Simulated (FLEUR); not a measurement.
# NaCrO2: cost and accuracy of all numerical settings together, part 2 of 2

Aim: see how far the moments of NaCrO2 move with all numerical settings together, and what each rung costs.

FLEUR MaX-R8.1; PBE with U = 3 eV, J = 0.9 eV on Cr d; all-electron FLAPW, Dirac cores, scalar-relativistic bands.

So far, largest spin moment in the muffin-tin sphere (μB): step 2 (rung 1 (Kmax 2.86 1/bohr, mesh 4×4×4), start ferro +) 2.82; step 3 (rung 2 (Kmax 3.52 1/bohr, mesh 6×6×6), start ferro +) 2.81; step 4 (rung 3 (Kmax 4.4 1/bohr, mesh 8×8×8), start ferro +) 2.8.

## Step 5: Rung 4 (Kmax 5.06 1/bohr, mesh 10×10×10), start ferro +

The k list default-1 (kpts.xml, not shown) is a Γ-centred 10×10×10 mesh.

inp.xml reads:

```
<?xml version="1.0" encoding="UTF-8" standalone="no"?>
<fleurInput fleurInputVersion="0.39">
   <comment>
      NaCrO2
   </comment>
   <calculationSetup>
      <cutoffs Kmax="5.06" Gmax="15.2" GmaxXC="15.2" numbands="0"/>
      <scfLoop itmax="130" minDistance="0.0001" maxIterBroyd="15" imix="Anderson" alpha="0.05" precondParam="0.0" spinf="2.0" sdNocoIR="T"/>
      <coreElectrons ctail="T" frcor="F" kcrel="0" coretail_lmax="0"/>
      <xcFunctional name="pbe" relativisticCorrections="F"/>
      <magnetism jspins="2"/>
      <soc l_soc="F" theta="0.0" phi="0.0" spav="F"/>
      <expertModes spex="0" secvar="F"/>
      <geometryOptimization l_f="F" forcealpha="1.0" forcemix="BFGS" epsdisp="0.00001" epsforce="0.00001"/>
      <ldaU l_linMix="F" mixParam="0.05" spinf="1.0"/>
   </calculationSetup>
   <cell>
      <bzIntegration valenceElectrons="35.0" mode="hist" fermiSmearingEnergy="0.00183747">
         <kPointListSelection listName="default-1"/>
         <xi:include xmlns:xi="http://www.w3.org/2001/XInclude" href="kpts.xml"> </xi:include>
      </bzIntegration>
      <xi:include xmlns:xi="http://www.w3.org/2001/XInclude" href="sym.xml"> </xi:include>
      <bulkLattice scale="1.0">
         <bravaisMatrix>
            <row-1>    2.8259005881939228     1.6315344652407662     9.9288296766646784</row-1>
            <row-2>   -2.8259005881939228     1.6315344652407662     9.9288296766646784</row-2>
            <row-3>    0.0000000000000000    -3.2630689306516074     9.9288296766457798</row-3>
         </bravaisMatrix>
      </bulkLattice>
   </cell>
   <atomSpecies>
      <species name="Sodium (Na)" element="Na" atomicNumber="11">
         <mtSphere radius="2.8" gridPoints="1201" logIncrement="0.0092"/>
         <atomicCutoffs lmax="10" lnonsphr="8"/>
         <electronConfig flipSpins="F">
            <coreConfig>(1s1/2)</coreConfig>
            <valenceConfig>(2s1/2) (2p1/2) (2p3/2) (3s1/2)</valenceConfig>
            <stateOccupation state="(3s1/2)" spinUp="0.500000" spinDown="0.500000"/>
         </electronConfig>
         <energyParameters s="3" p="3" d="3" f="4"/>
         <lo type="SCLO" l="0" n="2" eDeriv="0"/>
         <lo type="SCLO" l="1" n="2" eDeriv="0"/>
      </species>
      <species name="Chromium (3.000" element="Cr" atomicNumber="24">
         <mtSphere radius="2.37" gridPoints="1015" logIncrement="0.0115"/>
         <atomicCutoffs lmax="10" lnonsphr="8"/>
         <electronConfig flipSpins="F">
            <coreConfig>(1s1/2) (2s1/2) (2p1/2) (2p3/2)</coreConfig>
            <valenceConfig>(3s1/2) (3p1/2) (3p3/2) (4s1/2) (3d3/2) (3d5/2)</valenceConfig>
            <stateOccupation state="(4s1/2)" spinUp="0.5" spinDown="0.5"/>
            <stateOccupation state="(3d3/2)" spinUp="1.0" spinDown="1.0"/>
            <stateOccupation state="(3d5/2)" spinUp="3.0" spinDown="0.0"/>
         </electronConfig>
         <energyParameters s="4" p="4" d="3" f="4"/>
         <ldaU l="2" U="3.0" J="0.9" l_amf="F"/>
         <lo type="SCLO" l="0" n="3" eDeriv="0"/>
         <lo type="SCLO" l="1" n="3" eDeriv="0"/>
      </species>
      <species name="Oxygen (O)" element="O" atomicNumber="8">
         <mtSphere radius="1.34" gridPoints="571" logIncrement="0.0185"/>
         <atomicCutoffs lmax="10" lnonsphr="8"/>
         <electronConfig flipSpins="F">
            <coreConfig>(1s1/2)</coreConfig>
            <valenceConfig>(2s1/2) (2p1/2) (2p3/2)</valenceConfig>
            <stateOccupation state="(2p1/2)" spinUp="0.666667" spinDown="0.666667"/>
            <stateOccupation state="(2p3/2)" spinUp="1.333333" spinDown="1.333333"/>
         </electronConfig>
         <energyParameters s="2" p="2" d="3" f="4"/>
      </species>
   </atomSpecies>
   <atomGroups>
      <atomGroup species="Sodium (Na)">
         <relPos label="                   1">1.000/2.000 1.000/2.000 1.000/2.000</relPos>
         <force calculate="T" relaxXYZ="TTT"/>
      </atomGroup>
      <atomGroup species="Chromium (3.000">
         <relPos label="                   2">.0000000000 .0000000000 .0000000000</relPos>
         <force calculate="T" relaxXYZ="TTT"/>
      </atomGroup>
      <atomGroup species="Oxygen (O)">
         <relPos label="                   3">.2671962800 .2671962800 .2671962800</relPos>
         <relPos label="                   4">-.2671962800 -.2671962800 -.2671962800</relPos>
         <force calculate="T" relaxXYZ="TTT"/>
      </atomGroup>
   </atomGroups>
   <output dos="F" band="F" slice="F">
      <bandDOS minEnergy="-.5*Htr" maxEnergy="0.5*Htr" sigma="0.015" storeEVData="T"/>
      <plotting iplot="0" polar="F">
         <plot TwoD="T" vec1="  1.0  0.0  0.0" vec2="  0.0  1.0  0.0" vec3="  0.0  0.0  1.0" zero="  0.0  0.0  0.0" file="plot"/>
      </plotting>
      <moessbauerParams electricFieldGradient="F" isomerShift="F" coreHyperfine="F" valenceHyperfine="F"/>
   </output>
</fleurInput>
```

crystal.txt reads:

```
NaCrO2
&input film=F cartesian=F /
1.49540219157  0.86337085782  5.25411039590
-1.49540219157  0.86337085782  5.25411039590
0.00000000000  -1.72674171573  5.25411039589
1.8897261246
1.0 1.0 1.0

4
11 0.50000000000  0.50000000000  0.50000000000
24 0.00000000000  0.00000000000  0.00000000000 : 3.000
8 0.26719628000  0.26719628000  0.26719628000
8 0.73280372000  0.73280372000  0.73280372000

&kpt div1=10 div2=10 div3=10 gamma=T /
```

The run is started by

```bash
> OMP_NUM_THREADS=1 inpgen -f crystal.txt > inpgen.log  # inp.xml is then edited as shown
> OMP_NUM_THREADS=1 mpirun -n 4 fleur_MPI > fleur.log
```

What it wrote:

```text
[banner, memory and clock lines left out]
Welcome to FLEUR        (www.flapw.de)
      MaX-Release 8.1          (www.max-centre.eu)

 ========== k-point set info ==========
 Selected k-point list: default-1
 k-point list type: mesh
 10 x 10 x 10
 Number of k points: 116

 [... set-up left out ...]
 no density matrix found ... skipping LDA+U
 Reset of history
 Iteration:     1   Distance:      40.48765994 me/bohr^3
 Iteration:     2   Distance:      34.85744012 me/bohr^3
 Iteration:     3   Distance:      29.69376784 me/bohr^3
[...]
[... left out ...]
            <freeEnergy value="-1363.9355230270"/>
            <extrapolationTo0K value="-1363.9355230270"/>
         </totalEnergy>
         [... left out ...]
         <ldaUDensityMatrixConvergence>
            <distance spin="1" distance="0.000001"/>
            <distance spin="2" distance="0.000002"/>
         </ldaUDensityMatrixConvergence>
         <densityConvergence units="me/bohr^3">
            <chargeDensity spin="1" distance="0.0000343756"/>
            <chargeDensity spin="2" distance="0.0000313320"/>
            <overallChargeDensity distance="0.0000614281"/>
            <spinDensity distance="0.0000235235"/>
         </densityConvergence>
      </iteration>
```

Wall time 3.7 min (4 MPI ranks of Arm Neoverse V2, shared host); peak memory 0.43 GiB.

Numbers from this step:

```
free energy                                                       : -37114.5763 eV
program's band gap on this mesh (in a metal only a level spacing) : 2.931 eV
magnetization                                                     : 3 μB
final state                                                       : ferromagnetic
largest moment                                                    : 2.801 μB
```

The largest moment is that of rung 3, at 3.7 times its CPU time.

## Step 6: Another try

A slip in the input shows what the program catches and what it lets pass.

inp.xml reads:

```
<?xml version="1.0" encoding="UTF-8" standalone="no"?>
<fleurInput fleurInputVersion="0.39">
   <comment>
      NaCrO2
   </comment>
   <calculationSetup>
      <cutoffs Kmax="4.4" Gmax="5.0" GmaxXC="5.0" numbands="0"/>
      <scfLoop itmax="50" minDistance="0.0001" maxIterBroyd="15" imix="Anderson" alpha="0.05" precondParam="0.0" spinf="2.0" sdNocoIR="T"/>
      <coreElectrons ctail="T" frcor="F" kcrel="0" coretail_lmax="0"/>
      <xcFunctional name="pbe" relativisticCorrections="F"/>
      <magnetism jspins="2"/>
      <soc l_soc="F" theta="0.0" phi="0.0" spav="F"/>
      <expertModes spex="0" secvar="F"/>
      <geometryOptimization l_f="F" forcealpha="1.0" forcemix="BFGS" epsdisp="0.00001" epsforce="0.00001"/>
      <ldaU l_linMix="F" mixParam="0.05" spinf="1.0"/>
   </calculationSetup>
   <cell>
      <bzIntegration valenceElectrons="35.0" mode="hist" fermiSmearingEnergy="0.00183747">
         <kPointListSelection listName="default-1"/>
         <xi:include xmlns:xi="http://www.w3.org/2001/XInclude" href="kpts.xml"> </xi:include>
      </bzIntegration>
      <xi:include xmlns:xi="http://www.w3.org/2001/XInclude" href="sym.xml"> </xi:include>
      <bulkLattice scale="1.0">
         <bravaisMatrix>
            <row-1>    2.8259005881939228     1.6315344652407662     9.9288296766646784</row-1>
            <row-2>   -2.8259005881939228     1.6315344652407662     9.9288296766646784</row-2>
            <row-3>    0.0000000000000000    -3.2630689306516074     9.9288296766457798</row-3>
         </bravaisMatrix>
      </bulkLattice>
   </cell>
   <atomSpecies>
      <species name="Sodium (Na)" element="Na" atomicNumber="11">
         <mtSphere radius="2.8" gridPoints="1201" logIncrement="0.0092"/>
         <atomicCutoffs lmax="10" lnonsphr="8"/>
         <electronConfig flipSpins="F">
            <coreConfig>(1s1/2)</coreConfig>
            <valenceConfig>(2s1/2) (2p1/2) (2p3/2) (3s1/2)</valenceConfig>
            <stateOccupation state="(3s1/2)" spinUp="0.500000" spinDown="0.500000"/>
         </electronConfig>
         <energyParameters s="3" p="3" d="3" f="4"/>
         <lo type="SCLO" l="0" n="2" eDeriv="0"/>
         <lo type="SCLO" l="1" n="2" eDeriv="0"/>
      </species>
      <species name="Chromium (3.000" element="Cr" atomicNumber="24">
         <mtSphere radius="2.37" gridPoints="1015" logIncrement="0.0115"/>
         <atomicCutoffs lmax="8" lnonsphr="6"/>
         <electronConfig flipSpins="F">
            <coreConfig>(1s1/2) (2s1/2) (2p1/2) (2p3/2)</coreConfig>
            <valenceConfig>(3s1/2) (3p1/2) (3p3/2) (4s1/2) (3d3/2) (3d5/2)</valenceConfig>
            <stateOccupation state="(4s1/2)" spinUp="0.5" spinDown="0.5"/>
            <stateOccupation state="(3d3/2)" spinUp="1.0" spinDown="1.0"/>
            <stateOccupation state="(3d5/2)" spinUp="3.0" spinDown="0.0"/>
         </electronConfig>
         <energyParameters s="4" p="4" d="3" f="4"/>
         <ldaU l="2" U="3.0" J="0.9" l_amf="F"/>
         <lo type="SCLO" l="0" n="3" eDeriv="0"/>
         <lo type="SCLO" l="1" n="3" eDeriv="0"/>
      </species>
      <species name="Oxygen (O)" element="O" atomicNumber="8">
         <mtSphere radius="1.34" gridPoints="571" logIncrement="0.0185"/>
         <atomicCutoffs lmax="6" lnonsphr="4"/>
         <electronConfig flipSpins="F">
            <coreConfig>(1s1/2)</coreConfig>
            <valenceConfig>(2s1/2) (2p1/2) (2p3/2)</valenceConfig>
            <stateOccupation state="(2p1/2)" spinUp="0.666667" spinDown="0.666667"/>
            <stateOccupation state="(2p3/2)" spinUp="1.333333" spinDown="1.333333"/>
         </electronConfig>
         <energyParameters s="2" p="2" d="3" f="4"/>
      </species>
   </atomSpecies>
   <atomGroups>
      <atomGroup species="Sodium (Na)">
         <relPos label="                   1">1.000/2.000 1.000/2.000 1.000/2.000</relPos>
         <force calculate="T" relaxXYZ="TTT"/>
      </atomGroup>
      <atomGroup species="Chromium (3.000">
         <relPos label="                   2">.0000000000 .0000000000 .0000000000</relPos>
         <force calculate="T" relaxXYZ="TTT"/>
      </atomGroup>
      <atomGroup species="Oxygen (O)">
         <relPos label="                   3">.2671962800 .2671962800 .2671962800</relPos>
         <relPos label="                   4">-.2671962800 -.2671962800 -.2671962800</relPos>
         <force calculate="T" relaxXYZ="TTT"/>
      </atomGroup>
   </atomGroups>
   <output dos="F" band="F" slice="F">
      <bandDOS minEnergy="-.5*Htr" maxEnergy="0.5*Htr" sigma="0.015" storeEVData="T"/>
      <plotting iplot="0" polar="F">
         <plot TwoD="T" vec1="  1.0  0.0  0.0" vec2="  0.0  1.0  0.0" vec3="  0.0  0.0  1.0" zero="  0.0  0.0  0.0" file="plot"/>
      </plotting>
      <moessbauerParams electricFieldGradient="F" isomerShift="F" coreHyperfine="F" valenceHyperfine="F"/>
   </output>
</fleurInput>
```

crystal.txt reads:

```
NaCrO2
&input film=F cartesian=F /
1.49540219157  0.86337085782  5.25411039590
-1.49540219157  0.86337085782  5.25411039590
0.00000000000  -1.72674171573  5.25411039589
1.8897261246
1.0 1.0 1.0

4
11 0.50000000000  0.50000000000  0.50000000000
24 0.00000000000  0.00000000000  0.00000000000 : 3.000
8 0.26719628000  0.26719628000  0.26719628000
8 0.73280372000  0.73280372000  0.73280372000

&kpt div1=10 div2=10 div3=10 gamma=T /
```

What it wrote:

```text
[banner, memory and clock lines left out]
Welcome to FLEUR        (www.flapw.de)
      MaX-Release 8.1          (www.max-centre.eu)

 ========== k-point set info ==========
 Selected k-point list: default-1
 k-point list type: mesh
 10 x 10 x 10
 Number of k points: 116

 [... set-up left out ...]
 no density matrix found ... skipping LDA+U
 Error for k-point            1
 Error for k-point            2
 Error for k-point            3
 Error for k-point            4
**************FLEUR-Error*****************
Error message: Diagonalization via LAPACK failed(zhegvx/dsygvx)
Error number: 512
Error from PE:0/4
Other PEs with error messages:
     1-Diagonalization via LAPACK failed(zhegvx/dsygvx)
     2-Diagonalization via LAPACK failed(zhegvx/dsygvx)
     3-Diagonalization via LAPACK failed(zhegvx/dsygvx)
*****************************************

Memory (rank 0): 0.063 GB (peak 0.083 GB)
```

The job ended after 3.3 s (4 MPI ranks; peak memory 0.24 GiB).

The input passed the program's checks, and the first cycle failed.

The program's message: “Diagonalization via LAPACK failed(zhegvx/dsygvx)”

The fault in the input: a density cutoff under twice Kmax.

The density holds products of basis functions, so Gmax must be at least twice Kmax; three times is usual.

## Step 7: The rungs together

Ladder, by row:

```tsv
rung	Kmax (1/bohr)	mesh	lmax, lnonsphr	state from the first start	moment, first (μB)	CPU time (s), all starts
1	2.86	4x4x4	6, 4	ferromagnetic	2.819	34.09
2	3.52	6x6x6	6, 6	ferromagnetic	2.808	66.05
3	4.4	8x8x8	8, 6	ferromagnetic	2.8	238
4	5.06	10x10x10	10, 8	ferromagnetic	2.801	876.4
```

## Step 8: Results

```yaml
range_of_the_moment_in_the_table_first_start: 2.8 to 2.82 μB
range_of_cpu_time: 34 s to 15 min
first_rung_from_which_all_stay_within_0p03_mu_b_of_the_last: 1
```

From rung 1 on the result stays within 0.019 μB of the last rung, inside the margin of 0.03 μB set for it, at 3.9 % of the last rung's cost. Only the parallel order fits this cell, so the ladder says nothing of other orders.

[Logs and program files are shortened in this print: banners, set-up blocks, solver, clock and traceback lines can be left out without a mark of their own.]

[Logs are printed without paths, hosts, clocks, repeated set-up lines and the standing remarks that a program may print on its own settings, such as how far it seeks lower states.]

[Hosts, paths, dates, database ids (printed as entryN), source tags and the programs' standing remarks are cut or masked in the printed files.]

[Where a cell is said to come from a database of computed structures, the database is the Materials Project.]
